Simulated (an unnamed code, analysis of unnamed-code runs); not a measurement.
Records of electronic-structure calculations.

## CsCaF3 (Pm-3m), nudged elastic band: Na_i hop between interstitial places (q = +1)

The cell holds 41 atoms: 8 Cs, 8 Ca, 24 F and 1 Na. Its edges and angles: a = 8.987 Å, b = 8.987 Å, c = 8.987 Å, α = 90.0°, β = 90.0°, γ = 90.0°. It derives from CsCaF3 (space group Pm-3m). Nearest the centre at fractional (1.000, 0.125, 0.125): F3 at 1.52 Å, Na41 at 1.59 Å, Cs1 at 1.96 Å, F5 at 2.67 Å, F25 at 2.68 Å, F24 at 2.71 Å, F4 at 2.71 Å, Ca2 at 2.79 Å. The cell carries charge +1.

```
method                                  : plane-wave PAW DFT, PBEsol; relaxation of all atoms of a defect supercell at fixed charge in a uniform background (and 2 further levels or steps)
program                                 : unnamed code
settings of one run                     : cutoff 420 eV, 1×1×1 k-mesh, hop length ideal 3.17755 Å
cost                                    : 4 runs, 4.8 min in all on 4 threads of Arm Neoverse V1, shared host (the runs of this entry)
notes                                   : The cell carries charge +1 in a uniform background. One k-point samples the zone, so gaps and level spacings can miss the band edges. Keep in mind: sampling at the zone centre alone can move energies of charged and open-shell states by tenths of an eV or more in cells of this size; periodic copies of the defect are only 9.0 Å apart; spin–orbit coupling, which can matter with heavy atoms, is left out.
barrier forward                         : 0.48 eV
barrier backward                        : 0.48 eV
end less start                          : 0.00 eV
hop length                              : 3.18 Å
band iterations, as the log counts them : 9
```

The top of the band lies 0.48 eV above the start and 0.48 eV above the end, which are alike in energy and neighbours. With an assumed prefactor of 1e13 per second it gives one hop a second along this one path at about 190 K; whether such hops link up through the crystal wasn't checked.

**CsCaF3 (Pm-3m), nudged elastic band: Na_i hop between interstitial places (q = 0)**

The cell holds 41 atoms: 8 Cs, 8 Ca, 24 F and 1 Na. Its edges and angles: a = 8.987 Å, b = 8.987 Å, c = 8.987 Å, α = 90.0°, β = 90.0°, γ = 90.0°. It derives from CsCaF3 (space group Pm-3m). Nearest the centre at fractional (1.000, 0.125, 0.125): F3 at 1.54 Å, Na41 at 1.58 Å, Cs1 at 1.97 Å, F5 at 2.67 Å, F25 at 2.69 Å, F24 at 2.72 Å, F4 at 2.72 Å, Ca2 at 2.79 Å.

```
method                                  : plane-wave PAW DFT, PBEsol; relaxation of all atoms of a defect supercell (and 2 further levels or steps)
program                                 : unnamed code
settings of one run                     : cutoff 420 eV, 1×1×1 k-mesh, hop length ideal 3.17755 Å
cost                                    : 4 runs, 11 min in all on 4 threads of Arm Neoverse V1, shared host (the runs of this entry)
notes                                   : The run is spin-polarised, with a total moment of 1.00 μB a cell (absolute 1.05). One k-point samples the zone, so gaps and level spacings can miss the band edges. Limits: sampling at the zone centre alone can move energies of charged and open-shell states by tenths of an eV or more in cells of this size; periodic copies of the defect are only 9.0 Å apart; PBEsol makes the gap too small and tends to spread out bound carriers; spin–orbit coupling, which can matter with heavy atoms, is left out.
barrier forward                         : 0.45 eV
barrier backward                        : 0.45 eV
end less start                          : 0.00 eV
hop length                              : 3.16 Å
band iterations, as the log counts them : 9
```

The top of the band lies 0.45 eV above the start and 0.45 eV above the end, which are alike in energy and neighbours. With an assumed prefactor of 1e13 per second it gives one hop a second along this one path at about 170 K; whether such hops link up through the crystal wasn't checked.

[Logs are printed without paths, hosts, clocks, repeated set-up lines and the standing remarks that a program may print on its own settings, such as how far it seeks lower states.]

[Hosts, paths, dates, database ids (printed as entryN), source tags and the programs' standing remarks are cut or masked in the printed files.]
